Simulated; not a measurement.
# Sb_Al in Al2O3 (R-3c), charge −1, part 2 of 2

Aim: the structure, spin and electronic states of Sb_Al in Al2O3 (R-3c) with charge −1. The model is a cell of 80 host atoms with 1 Al taken out and 1 Sb put in.

Plane-wave PAW DFT, PBEsol; relaxation and single points of a defect supercell at fixed charge in a uniform background.

So far: Starting point; Relaxation, PBEsol.

### 3. Single point on the relaxed structure

Level of this step: plane-wave PAW DFT, PBEsol; single point of a charged defect supercell on the structure relaxed with PBEsol; PAW set soft_1.

Defect states can disperse in a cell of this size, so the energy is taken again at a 2×2×2 shifted mesh, on the relaxed structure. This run also reports how far each state near the gap is spread, and the spin density at the nuclei.

The sampling is now a 2×2×2 shifted mesh.

Contents of qm1_M1.point/input.yaml:

```yaml
crystal:
  checkpoint: "../qm1_M1.relax.run"
  host: checkpoint
total_charge: -1
basis:
  ecutwfc: 420
  xc_grid: 2
hamiltonian:
  xc: pbesol
  pseudopotentials: { kind: paw, paw: { folder: soft_1 }, xc_functional: pbe }
kpoints:
  mp_grid: { grid: [2, 2, 2], shift: [0.5, 0.5, 0.5] }
magnetization:
  spin_polarized: true
  initial_magnetization: 1
  spin_locking: { lock_magnetization: hard }
scf:
  occupations: { method: fermi_dirac, width: 0.01 }
  max_iter: 60
output:
  forces: true
  eigenvalues: true
  charged_corrections:
    epsilon: [3.29, 3.29, 3.26]
    static_epsilon: [9.66, 9.66, 11.75]
    defect_position: [0.426023, 0.426023, 0.426023]
  eigenstates: { localisation: true }
  populations: true
  efg: {}
checkpoint:
  read: "../qm1_M1.relax.run"
  write: "../qm1_M1.point.run"
  compress: false
  write_wavefunctions: false
  write_every: 100000
```

On the command line:

```
dft run input.yaml --threads 4 --pin off --max-ram 7536MiB --backend cpu --events-out ev --progress --plain --runs-dir out
```

Numbers of over 12 decimals in the logs are rounded to 6 here.

Output:

```text
[...]
crystal.checkpoint: the structure is that of <dir>, a `relax` run, at its step 9: its result, under pbesol at a charge of -1 e; 80 atoms read, 0 with a starting moment; crystal.structure_sha256 for this input is
Sb: output.efg is read without spin–orbit coupling, which moves field gradients at and beside such atoms by some per cent and up to a factor of two; PAW files take it under magnetization.noncollinear and magnetization.spin_orbit
[...]
Crystal: 80 atoms, lattice volume = 684.717 Å³
Basis set: ecut = 420 eV, 13355 PW (Γ), exchange–correlation on 144×144×144 points (8 copies of the dense FFT grid, shifted against one another)
Bands: 279, of which v1, the nominal top of the filled ones, is band 199 counted from 1 (198 counted from 0)
Symmetry: 1 space group operations
[...]
k-points: 4 of 8 (time reversal used)
[...]
Starting moments: Σ|m| = 1 μB on 80 of 80 sites; this step starts from the density that it was given
[...]
iter 1 solved again at ethr=5.93e-7 eV; its pass at ethr=3.10e-3 eV (dr2=2.35e-3 eV) is discarded
[...]
SCF iter   7: F=-49693.404604 eV  HF=-49693.404604 eV  |F-HF|=1.50e-9  |Δ(HF+E_count)|=   3.00e-8  Δρ=5.91e-7 (↑5.64e-7 ↓5.91e-7)  dr2=7.61e-9  dr2_m=7.33e-11  M=1.000 μB ∫|m|=1.062 μB  ethr=2.52e-11  ⟨swp⟩=9.6  Hψ=9036  notcnv=0
SCF 1 converged in 7 iterations: F = -49693.404604 eV  dr2 = 7.61e-9
[...]
SCF converged after 7 iterations
Stability checked in part: among states of this total moment the steps that led to this state did not find it unstable. No probe was made; neither looks for a lower state of another moment (fixed_total_moment; see scf.lower_state_search)
Magnetization: 1.0000 μB (199.0000 up, 198.0000 down)
Absolute magnetization: 1.0646 μB (∫|ρ↑−ρ↓|, with the PAW one-centre terms)
[...]
Per-site moments (μB) at R_I (Å): [(-0.000608818, 0.785414), (0.136205, 0.859078), (4.560688096856873e-5, 0.766141), [... 77 left out ...]
Free energy (F): -49693.404604 eV
[...]
Internal energy: -49693.404604 eV  (E = F + TS)
E sigma→0 (E₀):  -49693.404604 eV
Fermi energy:    13.252948 (↑ 13.662575, ↓ 12.062625) eV
[...]
--- Forces (eV/Å), atoms counted from 1 ---
  atom   1  Al     0.00032327     0.00029627     0.02354128
  atom   2  Sb     0.00256683     0.00523894     0.01216890
  [... 15 atoms left out ...]
  atom  18  O      0.00526571    -0.02410317    -0.02781664
  [... 1 atom left out ...]
  atom  20  O      0.00410977    -0.03595861     0.01453268
  [... 4 atoms left out ...]
  atom  25  O     -0.02294791     0.00847786    -0.02620079
  atom  26  O     -0.03552730     0.00997217     0.01416398
  [... 6 atoms left out ...]
  atom  33  Al     0.02592490     0.00993147     0.01429351
  [... 13 atoms left out ...]
  atom  47  O      0.01949286     0.01464551    -0.02937062
  [... 1 atom left out ...]
  atom  49  O      0.02671449     0.02037126     0.01347763
  [... 3 atoms left out ...]
  atom  53  Al    -0.02303732     0.01683456     0.01449134
  [... 27 atoms left out ...]
  max |Σ_I F_I| component: 9.85e-6 eV/Å
--- PAW observables at the nuclei: V_zz in 10²¹ V/m², potentials from the cell's mean, atoms counted from 1 ---
  atom   1  Al V_zz =    +0.511115   η = 0.0019   by run symmetry: allowed
            electrostatic potential = -1232.143748 V   contact ρ = 10081.471319 e/Å³   contact ρ_s (e/Å³): all electrons -0.026015, valence -0.026428
  atom   2  Sb V_zz =   -68.437602   η = 0.0007   by run symmetry: allowed
[...]
atom  18  O  V_zz =    -4.645298   η = 0.7632   by run symmetry: allowed
[...]
atom  20  O  V_zz =    +3.540395   η = 0.7841   by run symmetry: allowed
[...]
atom  25  O  V_zz =    -4.646604   η = 0.7627   by run symmetry: allowed
[...]
atom  26  O  V_zz =    +3.538416   η = 0.7842   by run symmetry: allowed
[...]
atom  33  Al V_zz =    +0.918053   η = 0.7082   by run symmetry: allowed
[...]
atom  47  O  V_zz =    -4.645814   η = 0.7629   by run symmetry: allowed
[...]
atom  49  O  V_zz =    +3.537628   η = 0.7832   by run symmetry: allowed
[...]
atom  53  Al V_zz =    +0.917547   η = 0.7083   by run symmetry: allowed
[...]
F Makov-Payne    = n/a  (the rows are of the electrons' constant alone; dft place-levels tells what screens the charge)
[...]
--- Band table (eV; the first three rows and the last of 8) ---
[...]
[... further k-points left out ...]
--- Löwdin populations: 80 sites ---
  site symbol       q [e]    m [muB]
     0     Al      1.7858    -0.0006
     1     Sb     13.8103     0.6725
  [... 15 atoms left out ...]
    17      O      6.8044     0.0410
  [... 1 atom left out ...]
    19      O      6.7848     0.0102
  [... 4 atoms left out ...]
    24      O      6.8044     0.0410
    25      O      6.7848     0.0102
  [... 6 atoms left out ...]
    32     Al      1.7715     0.0011
  [... 13 atoms left out ...]
    46      O      6.8044     0.0410
  [... 1 atom left out ...]
    48      O      6.7847     0.0102
  [... 3 atoms left out ...]
    52     Al      1.7715     0.0011
  [... 27 atoms left out ...]
  spilling = 0.007909 (of n_electrons = 397.000000)
```

It took 2.1 min on 4 threads of Arm Neoverse V2, shared host; peak memory 4 GiB; 7.6 min of CPU time.

Under PBEsol at a 2×2×2 shifted mesh the largest force component on this structure is 0.06 eV/Å.

States next to the filling edge at the first k-point, on the run's own zero (eigenstates.tsv). The participation number counts the atoms that a state is spread over, of 80; bands count from 0.

```csv
spin,band,energy (eV),occupation,participation,largest share on,share
down,192,7.789,1.00,27.3,O76,0.09
down,193,7.791,1.00,35.4,O80,0.07
down,194,7.839,1.00,15.5,O18,0.13
down,195,8.003,1.00,10.4,O18,0.17
down,196,8.067,1.00,11.0,O25,0.16
down,197,10.369,1.00,6.3,Sb2,0.28
down,198,13.595,0.00,5.3,Sb2,0.41
down,199,14.450,0.00,73.8,Sb2,0.04
down,200,15.014,0.00,6.7,Sb2,0.34
down,201,15.018,0.00,6.7,Sb2,0.34
down,202,15.850,0.00,76.2,O16,0.02
up,193,7.782,1.00,37.2,O80,0.07
up,194,7.786,1.00,17.3,O47,0.12
up,195,7.945,1.00,13.1,O47,0.15
up,196,8.008,1.00,12.6,O25,0.15
up,197,10.144,1.00,6.6,Sb2,0.26
up,198,12.862,1.00,4.7,Sb2,0.44
up,199,14.414,0.00,77.9,Sb2,0.02
up,200,14.844,0.00,6.5,Sb2,0.34
up,201,14.848,0.00,6.5,Sb2,0.34
up,202,15.829,0.00,76.4,O16,0.02
up,203,16.587,0.00,55.0,Al73,0.04
```

Under PBEsol at the first k-point of a 2×2×2 shifted mesh, the highest filled state is spin up, spread over 5 of 80 atoms, and the lowest empty one, 0.73 eV above it, is spin down, spread over 5 of 80 atoms.

Löwdin populations of the atoms near the centre, and their excess over far atoms of the same element, which can also hold differences between inequivalent host sites (the log counts sites from 0):

```csv
atom,distance from the centre (Å),electrons,excess
Sb2,0.60,13.810,-
O25,2.15,6.804,0.025
O18,2.15,6.804,0.025
O47,2.15,6.804,0.025
O20,2.23,6.785,0.005
O26,2.23,6.785,0.005
O49,2.24,6.785,0.005
Al1,2.50,1.786,0.034
```

The largest moments in the atoms' spheres: Sb2 0.14, O18 0.04, O25 0.04, O47 0.04, O57 0.03, O38 0.03 μB.

Isotropic hyperfine couplings from the contact spin densities (Fermi contact term with core polarisation, no dipolar part), the largest:

| atom | isotope | distance from the centre (Å) | contact spin density (e/Å³) | A (MHz) |
| --- | --- | --- | --- | --- |
| O18 | 17O | 2.15 | 0.546 | -49.0 |
| O25 | 17O | 2.15 | 0.546 | -49.0 |
| O47 | 17O | 2.15 | 0.545 | -49.0 |
| O57 | 17O | 3.44 | 0.509 | -45.7 |
| O38 | 17O | 3.44 | 0.509 | -45.7 |
| O65 | 17O | 3.44 | 0.508 | -45.7 |
| Sb2 | 121Sb | 0.60 | 0.0935 | 14.9 |
| Al12 | 27Al | 5.11 | 0.0508 | 8.8 |
| Al42 | 27Al | 5.10 | 0.0508 | 8.8 |
| Al22 | 27Al | 5.10 | 0.0508 | 8.8 |

From the caveats of place-levels on the PBEsol run of this state at a 2×2×2 shifted mesh, each cut to its opening words:

- charge −1 (1 μB): its alignment with the host at atomic sites is doubtful: the mean over the far sites moves by -0.1084 eV from their farther parts to their nearer, more than [...]
- charge −1 (1 μB): its displacements don't fall off away from the defect: farther atoms stand 0.02 Å off the host's places

### 4. Summary of results

* charge: −1
* total moment: 1.00 μB, locked in the input
* energy gained in the first finished relaxation of this state as set up: 8.29 eV, from the randomly displaced start
* largest displacement from the ideal sites: 0.60 Å
* neighbours of Sb2: O 2.08, O 2.08, O 2.08, O 2.59, O 2.59, O 2.59 Å
* correction by place-levels, image charge and alignment (PBEsol): -0.11 eV
* move of Sb2 off its site: 0.60 Å
* highest filled state at the first k-point: spin up, spread over 5 of 80 atoms
* lowest empty state at the first k-point: 0.73 eV above it, spin down, spread over 5 of 80 atoms
* largest contact hyperfine coupling: -49 MHz (17O, O18)

What this shows: At charge −1 the cell relaxes by 8.29 eV from its start (a figure that depends in part on that start) in its first finished relaxation; after the last one (PBEsol) atoms stand up to 0.60 Å from the ideal sites; at the first k-point the highest filled state is spread over 5 of 80 atoms and the lowest empty one lies 0.73 eV above it. place-levels (PBEsol) holds charge −1 at 1 μB, and puts (0/−1) at 5.74 eV above the valence top, with a gap of 6.04 eV. The energy fell by 8.295 eV from the randomly displaced start; against the sites as typed, Sb2 ends farthest off, by 0.60 Å, once the mean shift is taken out. Against a neutral run at the same places, place-levels reads the difference in charge as narrow (0.86 Å where it is widest against the cell, wide from 1.36 Å); the carrier so read can be that of either run. Limits: PBEsol makes the gap too small and tends to spread out bound carriers; spin–orbit coupling, which can matter with heavy atoms, is left out.

[Logs are printed without paths, hosts, clocks, repeated set-up lines and the standing remarks that a program may print on its own settings, such as how far it seeks lower states.]

[Hosts, paths, dates, database ids (printed as entryN), source tags and the programs' standing remarks are cut or masked in the printed files.]

[A defect's name tells the site on which it was built; relaxed atoms can leave that site.]

[For some hosts the program warned that the k-mesh of the response run may be too coarse for force constants and the static dielectric constant; such warnings are not shown here.]
